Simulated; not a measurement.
# ZrB2 (P6/mmm): pressure against volume, fitted and tested on a withheld row

System: ZrB2 (P6/mmm), 2 B and 1 Zr in the cell. From the study “ZrB2 (P6/mmm): zone-centre modes under pressure”.

Method: DFT LDA, scalar-relativistic, plane waves, PAW; PAW set soft_1. Settings shared by all rows: cutoff 420 eV. The PAW files were made for PBE; the program adapts parts of them to the functional of the run, but their partial waves stay those of PBE, an approximation that was not tested in this session. Only the zone centre was solved, so an instability at another wavevector cannot show here.

Each row is one cell with its response, relaxed at fixed volume as far as symmetry leaves anything free; energies are extrapolated to zero smearing, and E0 is that at rest; shape and atoms are relaxed in each cell where symmetry leaves them free; all runs use 15×15×12 k points and Methfessel-Paxton smearing of 0.2 eV.

Results; the value marked ? is withheld:

| volume (Å³/atom) | pressure (GPa) |
| --- | --- |
| 8.8976 | 33.73 |
| 9.0953 | 25.58 |
| 9.293 | 18.20 |
| 9.4907 | ? |
| 9.6885 | 5.47 |
| 9.7873 | 2.67 |
| 9.8862 | 0.00 |
| 10.084 | -4.97 |
| 10.282 | -9.47 |
| 10.479 | -13.54 |

Choose a law, fit it, and give the withheld pressure (volume = 9.4907 Å³/atom).

**Law.** The bulk modulus is B = −dP/d ln V, and it changes with volume, so the pressure is fitted as a parabola in u = ln(V/9.7873). In symbols, P = c0 + c1 u + c2 u², with pressure in GPa.

**Fit.** Least squares on 9 rows gives c0 = 2.6542, c1 = -273.371 and c2 = 544.758.

| volume (Å³/atom) | u | computed | fit | computed − fit |
| --- | --- | --- | --- | --- |
| 8.8976 | -0.095304 | 33.73 | 33.656 | 0.074 |
| 9.0953 | -0.073328 | 25.58 | 25.629 | -0.049 |
| 9.293 | -0.051824 | 18.20 | 18.285 | -0.085 |
| 9.6885 | -0.010146 | 5.47 | 5.484 | -0.014 |
| 9.7873 | 0 | 2.67 | 2.654 | 0.016 |
| 9.8862 | 0.010054 | 0.00 | -0.039 | 0.039 |
| 10.084 | 0.029864 | -4.97 | -5.024 | 0.054 |
| 10.282 | 0.049309 | -9.47 | -9.501 | 0.031 |
| 10.479 | 0.068288 | -13.54 | -13.473 | -0.067 |

At V = 9.7873, where u = 0, the slope gives B = −dP/d ln V = 273 GPa. The fit crosses zero pressure at u = 0.0099, V = 9.885 Å³/atom.

**Prediction.** At volume = 9.4907 Å³/atom, u = -0.030773, so the law predicts 11.583 GPa. The computed value is 11.52 GPa, 0.063 below the prediction (0.5 % of it). The row lies between fitted rows, so this is an interpolation. The miss is about equal to the rms residual of the fit, 0.053.

Measured cost of this study's runs, whether or not they are used above (LDA, ZrB2, 3 atoms, cutoff 420 eV), all on 4 threads of Arm Neoverse V1, shared host:

| run | k-mesh | runs | wall time |
| --- | --- | --- | --- |
| cell relaxation | 9×9×6 | 1 | 2.2 s |
| cell relaxation | 15×15×12 | 11 | 4 to 5 s each |
| DFPT phonons | 15×15×12 | 10 | 17 to 18 s each |

[Hosts, paths, dates, database ids (printed as entryN), source tags and the programs' standing remarks are cut or masked in the printed files.]
